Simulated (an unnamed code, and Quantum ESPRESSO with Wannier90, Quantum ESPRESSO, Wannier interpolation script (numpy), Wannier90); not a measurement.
## Do two codes agree on the Hall response of ZrAl?

Aim: run one cell of ZrAl through two programs and see how far the Hall conductivities agree.

Program: unnamed code, and Quantum ESPRESSO with Wannier90. Level of theory: PBE, plane waves, spinors with spin–orbit coupling; Wannier interpolation. Results are calculated unless marked as measured.

This is a report of a sequence of runs, with most program output left out.

## Step 1: Set-up

The structure is orthorhombic, space group Cmcm (No. 63). Conventional cell: a = 3.379 Å, b = 10.896 Å, c = 4.263 Å, α = 90.00°, β = 90.00°, γ = 90.00°. Nearest to Zr lie 7 Al at 2.88 to 3.03 Å. Nearest to Al lie 2 Al at 2.64 Å and 7 Zr at 2.88 to 3.03 Å. Farther neighbours are not listed.

As a file:

```cif
data_structure
_symmetry_space_group_name_H-M 'P 1'
_symmetry_Int_Tables_number 1
_cell_length_a 5.7038
_cell_length_b 5.7038
_cell_length_c 4.2631
_cell_angle_alpha 90.000
_cell_angle_beta 90.000
_cell_angle_gamma 145.543
_cell_volume 78.47
loop_
_atom_site_label
_atom_site_type_symbol
_atom_site_fract_x
_atom_site_fract_y
_atom_site_fract_z
_atom_site_occupancy
Zr1 Zr 0.15932 0.84068 0.75000 1
Zr2 Zr 0.84068 0.15932 0.25000 1
Al3 Al 0.42872 0.57128 0.75000 1
Al4 Al 0.57128 0.42872 0.25000 1
```

The cell is taken from the Materials Project. The cell comes from a database of computed structures and need not be a phase that has been made.

## Step 2: Self-consistent run, the unnamed code

A spin Hall current needs spin–orbit coupling here, so the states are spinors from the start. The run fixes the density and the energy scale for the windows of the Wannier step. A path through the zone is solved too, as a test for the model.

input.yaml

```yaml
crystal:
  lattice:
    - [1.6893391138, -5.4478354898, 0.0]
    - [1.6893391138, 5.4478354898, 0.0]
    - [0.0, 0.0, 4.26310547]
  atoms:
    - { symbol: Zr, position: [0.15932134, 0.84067866, 0.75] }
    - { symbol: Zr, position: [0.84067866, 0.15932134, 0.25] }
    - { symbol: Al, position: [0.42872252, 0.57127748, 0.75] }
    - { symbol: Al, position: [0.57127748, 0.42872252, 0.25] }
kpoints:
  mp_grid: { grid: [5, 5, 4] }
  band_path:
    path:
      - [0.0, 0.0, 0.0]
      - [-0.5, 0.5, 0.0]
      - [-0.2740395157, 0.7259604843, 0.0]
      - [0.2740395157, 0.2740395157, 0.0]
      - [0.0, 0.0, 0.0]
      - [0.0, 0.0, 0.5]
    npoints: 15
scf:
  occupations: { method: fermi_dirac, width: 0.05 }
  n_extra_bands: 40
  max_iter: 120
hamiltonian:
  xc: pbe
magnetization:
  noncollinear: true
  spin_orbit: true
output:
  write_bands: true
  eigenvalues: true
checkpoint:
  write: ck
```

On the command line:

```
> dft run input.yaml --threads 4 --pin off --max-ram 9216MiB --backend cpu --events-out ev --progress --plain --runs-dir out
```

The job ended after 40 s (4 threads of Arm Neoverse N1, shared host; peak memory 0.97 GiB).

Numbers from this step:

| Item | Value |
| --- | --- |
| Fermi energy | 11.02 eV |

The run, held to time reversal, converged; its Fermi energy lies at 11.02 eV on this program's zero.

## Step 3: Overlaps and projections

The dense sums are done on a tight-binding model made from this coarse mesh. The frozen window covers the Fermi energy, where the model has to be best; the outer window reaches high to give the trial orbitals states to project on.

Trial orbitals: Zr 5s, Zr 5p, Zr 4d, Al 3s and Al 3p (52 spinor functions). The windows are counted from the Fermi energy of the run before: outer to 34.2 eV above it, frozen to 2.0 eV.

input.yaml, the sections that differ from step 2:

```yaml
kpoints:
  mp_grid: { grid: [5, 5, 4] }
checkpoint:
  read: ck
output:
  wannier:
    kmesh: [4, 4, 3]
    projections:
      - { species: Zr, l: s, shell: 5 }
      - { species: Zr, l: p, shell: 5 }
      - { species: Zr, l: d, shell: 4 }
      - { species: Al, l: s, shell: 3 }
      - { species: Al, l: p, shell: 3 }
    seedname: w
    disentanglement: { window: [2.7, 45.22], frozen_window: [2.7, 13.02] }
# crystal, scf, hamiltonian, magnetization: as in step 2
```

Run time: 2 min. Hardware: 4 threads; peak memory 1.4 GiB; 7.2 min of CPU time.

The run wrote the overlaps, projections and energies for the next step.

## Step 4: Berry-phase sums

Now the model is summed over the zone. Several meshes show the convergence; the finer ones use the symmetry of the state to skip equivalent points.

A script picks the subspace from the projections, lowers the spread by a short descent, and takes spin and orbital operators from the orthonormalised projections. Pairs of states closer than 0.02 eV are damped in the spin and orbital sums (the key broadening serves the optics alone). Meshes are rounded to multiples of the Wannier mesh, and the results are averaged over the point group, which imposes its zeros and equalities. The tops of the windows are set anew from the energies on the Wannier mesh. The key l_leaves_out drops the listed p shells from the orbital operator. 

berry.in

```
seed = w
model = projections
fermi_energy = 11.01541
temperature = 100
threads = 4
electrons = 14
meshes = 16 16 12  32 32 24  48 48 36
reduce_mesh = true
outer_window = 2.7 45.07
frozen_window = 2.7 13.02
subspace_iterations = 15
spread_steps = 150
start = atomic
l_leaves_out = 3 4  # p shells of the metals
broadening = 0.2
bands_file = bands.tsv
path = 0 0 0  -0.5 0.5 0  -0.27403952 0.72596048 0  0.27403952 0.27403952 0  0 0 0  0 0 0.5
check_window = 1.5
```

On the command line:

```
> python berry.py berry.in
```

Wall time 2.4 min (4 threads); peak memory 0.64 GiB.

The model follows the run's bands within 1.5 eV of the Fermi energy to 25 meV r.m.s. and 147 meV at worst, inside the 50 and 400 meV that were set as limits.

On the meshes from coarse to fine the spin Hall component z:xy at 100 K reads -52, -45 and -52 (hbar/e) S/cm. The last step changes it by about 14 %, so the sum is not converged.

T = 100 K, mesh [48, 48, 36]. Spin Hall conductivity against shift of the Fermi energy, zero at the neutral filling; values in (hbar/e) S/cm:

```tsv
shift of the Fermi energy (eV)	z:xy	x:yz	y:zx
-1.50	306	219	253
-1.40	120	331	174
-1.35	157	359	187
-1.25	312	181	205
-1.20	184	92	77.4
-1.10	83.2	53	29.3
-1.00	54.8	51.1	11.3
-0.95	49.8	55.3	7.8
-0.85	-243	96.6	13
-0.75	-66.5	91.9	-42.4
-0.70	-61.2	66.9	-68.9
-0.60	79.8	33.7	-93.2
-0.55	92.7	14.3	-56.6
-0.45	111	-7.2	-113
-0.35	91.8	-2.8	-20.8
-0.30	-33.4	-56.8	-67
-0.20	-42.8	-92.2	-58.2
-0.10	29.8	-97.9	-89.1
-0.05	-18.1	-96.8	-98.2
0.00	-51.7	-117	-103
0.05	-70.8	-160	-93
0.10	-113	-251	-86.4
0.20	-164	-477	-222
0.30	-157	-320	-195
0.35	-230	-288	-119
0.45	-124	-249	-104
0.55	-120	-218	-108
0.60	-96.8	-236	-108
0.70	-116	-254	-117
0.75	-127	-242	-122
0.85	-221	-246	-198
0.95	-295	-214	-260
1.00	-342	-213	-317
1.10	-391	-227	-404
1.20	-605	-217	-635
1.25	-398	-190	-685
1.35	-186	-273	-498
1.40	-132	-280	-290
1.50	-92	-157	-281
```

## Step 5: The state with spin–orbit coupling, Quantum ESPRESSO

The second program starts from the same cell.

scf.in

```
&control
  calculation = 'scf', prefix = 'w', outdir = './tmp', pseudo_dir = './pseudo'
/
&system
  ibrav = 0, nat = 4, ntyp = 2
  ecutwfc = 50
  occupations = 'smearing', smearing = 'fd', degauss = 0.003675
  nbnd = 71
  noncolin = .true., lspinorb = .true.
/
&electrons
  conv_thr = 1e-09, mixing_beta = 0.4, mixing_mode = 'plain', electron_maxstep = 100
/
CELL_PARAMETERS angstrom
 1.68933911 -5.44783549 0.00000000
 1.68933911 5.44783549 0.00000000
 0.00000000 0.00000000 4.26310547
ATOMIC_SPECIES
 Zr 1.0 Zr.upf
 Al 1.0 Al.upf
ATOMIC_POSITIONS crystal
 Zr 0.15932134 0.84067866 0.75000000
 Zr 0.84067866 0.15932134 0.25000000
 Al 0.42872252 0.57127748 0.75000000
 Al 0.57127748 0.42872252 0.25000000
K_POINTS automatic
 5 5 4 0 0 0
```

On the command line:

```
> OMP_NUM_THREADS=1 mpirun -n 4 pw.x -nk 4 -in scf.in > scf.out
```

Hardware: 4 MPI ranks.

Numbers from this step:

* Fermi energy: 11.08 eV

The run, held to time reversal, converged; its Fermi energy lies at 11.08 eV on this program's zero.

## Step 6: States on the Wannier mesh

This interface needs every point of a uniform mesh, without symmetry, and many empty states for the outer window.

nscf.in

```
&control
  calculation = 'nscf', prefix = 'w', outdir = './tmp', pseudo_dir = './pseudo', verbosity = 'low'
/
&system
  ibrav = 0, nat = 4, ntyp = 2
  ecutwfc = 50
  occupations = 'smearing', smearing = 'fd', degauss = 0.003675
  nbnd = 122
  noncolin = .true., lspinorb = .true.
  nosym = .true., noinv = .true.
/
&electrons
  conv_thr = 1e-09, mixing_beta = 0.4, mixing_mode = 'plain', electron_maxstep = 100, diago_full_acc = .true.
/
CELL_PARAMETERS angstrom
 1.68933911 -5.44783549 0.00000000
 1.68933911 5.44783549 0.00000000
 0.00000000 0.00000000 4.26310547
ATOMIC_SPECIES
 Zr 1.0 Zr.upf
 Al 1.0 Al.upf
ATOMIC_POSITIONS crystal
 Zr 0.15932134 0.84067866 0.75000000
 Zr 0.84067866 0.15932134 0.25000000
 Al 0.42872252 0.57127748 0.75000000
 Al 0.57127748 0.42872252 0.25000000
K_POINTS crystal
48
 0.0000000000 0.0000000000 0.0000000000 0.02083333
 0.0000000000 0.0000000000 0.3333333333 0.02083333
 0.0000000000 0.0000000000 0.6666666667 0.02083333
 ... (the rest of the uniform mesh)
```

On the command line:

```
> OMP_NUM_THREADS=1 mpirun -n 4 pw.x -nk 4 -in nscf.in > nscf.out
```

## Step 7: Overlaps, projections and spin matrices

Overlaps between neighbouring points give spreads and the position operator; the spin matrices serve the spin current.

pw2wan.in

```
&inputpp
  outdir = './tmp', prefix = 'w', seedname = 'w'
  write_mmn = .true., write_amn = .true., write_spn = .true., spn_formatted = .true.
/
```

On the command line:

```
> OMP_NUM_THREADS=1 mpirun -n 4 pw2wannier90.x -in pw2wan.in > pw2wannier90.out
```

## Step 8: Wannier90

The subspace is chosen for smoothness across the zone with the frozen states kept; with no localisation steps the functions are the projections of the trial orbitals on that subspace.

w.win

```
num_wann = 52
num_bands = 106
exclude_bands = 1-16
dis_win_max = 40.3
dis_froz_max = 13.08
dis_num_iter = 40
dis_conv_tol = 1e-7
dis_mix_ratio = 0.8
num_iter = 0
conv_tol = 1e-6
conv_window = 4
num_print_cycles = 50
guiding_centres = true
spinors = true
spn_formatted = true
write_u_matrices = true
begin projections
f=0.159321,0.840679,0.750000:s;p;d
f=0.840679,0.159321,0.250000:s;p;d
f=0.428723,0.571277,0.750000:s;p
f=0.571277,0.428723,0.250000:s;p
end projections
begin unit_cell_cart
ang
 1.68933911 -5.44783549 0.00000000
 1.68933911 5.44783549 0.00000000
 0.00000000 0.00000000 4.26310547
end unit_cell_cart
begin atoms_frac
Zr 0.15932134 0.84067866 0.75000000
Zr 0.84067866 0.15932134 0.25000000
Al 0.42872252 0.57127748 0.75000000
Al 0.57127748 0.42872252 0.25000000
end atoms_frac
mp_grid = 4 4 3
begin kpoints
 0.0000000000 0.0000000000 0.0000000000
 0.0000000000 0.0000000000 0.3333333333
 0.0000000000 0.0000000000 0.6666666667
 ... (the rest of the uniform mesh)
end kpoints
```

On the command line:

```
> OMP_NUM_THREADS=1 mpirun -n 4 wannier90.x w > wannier90.out
```

Wannier90's subspace iteration was stopped at its cap, which is common practice; the check of the interpolation is the first test of the model.

Read from the output:

```
gauge-invariant spread : 59.94 Å²
diagonal spread        : 0.02113 Å²
off-diagonal spread    : 41.50 Å²
total spread           : 101.5 Å²
```

Interpolated by postw90 (geninterp) along a path through the zone, the model misses the run's bands near the Fermi energy by 32 meV r.m.s. (204 meV at most).

## Step 9: Berry-phase sums

The same sums are made on Wannier90's model.

A script takes Wannier90's subspace and gauge as they are, with no iterations of its own, and reads the exact spin matrices. Pairs of states closer than 0.02 eV are damped in the spin and orbital sums (the key broadening serves the optics alone). Meshes are rounded to multiples of the Wannier mesh, and the results are averaged over the point group, which imposes its zeros and equalities. 

berry.in

```
seed = w
model = wannier90
reduce_mesh = true
fermi_energy = 11.07542
temperature = 100
threads = 4
electrons = 14
meshes = 16 16 12  32 32 24  48 48 36
outer_window = 2.7 40.3
frozen_window = 2.7 13.08
broadening = 0.1
```

On the command line:

```
> python berry.py berry.in
```

The job ended after 90 s (4 threads; peak memory 0.57 GiB).

The model follows the run's bands within 1.5 eV of the Fermi energy to 32 meV r.m.s. and 204 meV at worst, inside the 50 and 400 meV that were set as limits.

On the meshes from coarse to fine the spin Hall component z:xy at 100 K reads -61, -63 and -62 (hbar/e) S/cm. The last step changes it by about 2 %, so at the Fermi energy the sum has settled for this model.

## Step 10: Side by side

Potentials: PAW in the unnamed code, norm-conserving in Quantum ESPRESSO. Cutoffs 420 and 680.3 eV, self-consistent meshes 5×5×4 and 5×5×4, smearing 0.05 and 0.05 eV.

```tsv
quantity	unnamed code	Quantum ESPRESSO
spin Hall conductivity ((hbar/e) S/cm)	-52	-62
miss along the path near the Fermi energy, r.m.s. (eV)	0.02515	0.0325
```

The runs together, line y:zx. Spin Hall conductivity, y:zx against shift of the Fermi energy, zero at the neutral filling; values in (hbar/e) S/cm:

```tsv
shift of the Fermi energy (eV)	unnamed code	Quantum ESPRESSO
-1.50	253	234
-1.40	174	205
-1.30	207	229
-1.20	77.4	49.4
-1.10	29.3	23.4
-1.00	11.3	13.4
-0.90	9.1	14
-0.80	-18.6	-16.4
-0.65	-146	-178
-0.55	-56.6	-70.7
-0.45	-113	-104
-0.35	-20.8	-14.9
-0.25	-46.8	-36.9
-0.15	-102	-93.9
-0.05	-98.2	-93.2
0.00	-103	-94.7
0.05	-93	-97.7
0.15	-135	-223
0.25	-216	-173
0.35	-119	-104
0.45	-104	-97.5
0.55	-108	-95.9
0.65	-109	-105
0.80	-127	-116
0.90	-236	-211
1.00	-317	-303
1.10	-404	-354
1.20	-635	-708
1.30	-636	-657
1.40	-290	-303
1.50	-281	-309
```

## Step 11: Size in conductance quanta

The volume an atom is 19.62 Å³, and its cube root, d = 2.70 Å, serves as a length scale. One conductance quantum over that length gives (e²/h)/d = 3.874×10⁻⁵ S / 2.70×10⁻⁸ cm = 1435 S/cm. The computed -62 (ħ/e) × S/cm is -0.04 of that. For a sample with a resistivity of 50 μΩ cm (σ = 2×10⁴ S/cm, a value assumed for the example) the spin Hall angle, θ = (2e/ħ) σ_s/σ, would be 2 × -62/20000 = -0.62 %; authors who leave out the factor 2 quote half of that.

## Step 12: What came out

```
spin Hall conductivity, unnamed          : -52 (hbar/e) S/cm
spin Hall conductivity, Quantum ESPRESSO : -62 (hbar/e) S/cm
```

**Reading.** The spin Hall conductivities, -52 and -62, differ by 16 % of the larger, more than the last mesh step of either sum. The cause can lie in the models or in the self-consistent states themselves; these runs don't tell which. Over the scan the two curves (y:zx) lie furthest apart at a shift of 1.25 eV (-685 against -821), which is 17 % of the larger curve's peak. Both models are summed by one script on like meshes, so this tests the states and the Wannier functions, not the sum. The spin operators differ too: projected for the unnamed code, exact for Quantum ESPRESSO. Only the intrinsic part is computed; wherever there are carriers, scattering adds side-jump and skew parts of either sign. The cell comes from a database of computed structures and need not be a phase that has been made.

[Logs and program files are shortened in this print: banners, set-up blocks, solver, clock and traceback lines can be left out without a mark of their own.]

[Logs are printed without paths, hosts, clocks, repeated set-up lines and the standing remarks that a program may print on its own settings, such as how far it seeks lower states.]

[Hosts, paths, dates, database ids (printed as entryN), source tags and the programs' standing remarks are cut or masked in the printed files.]

[Where a cell is said to come from a database of computed structures, the database is the Materials Project.]

[Lattice constants of own cells that a recipe calls measured were typed without a cited source.]

[This study's Quantum ESPRESSO runs used version 7.5.]
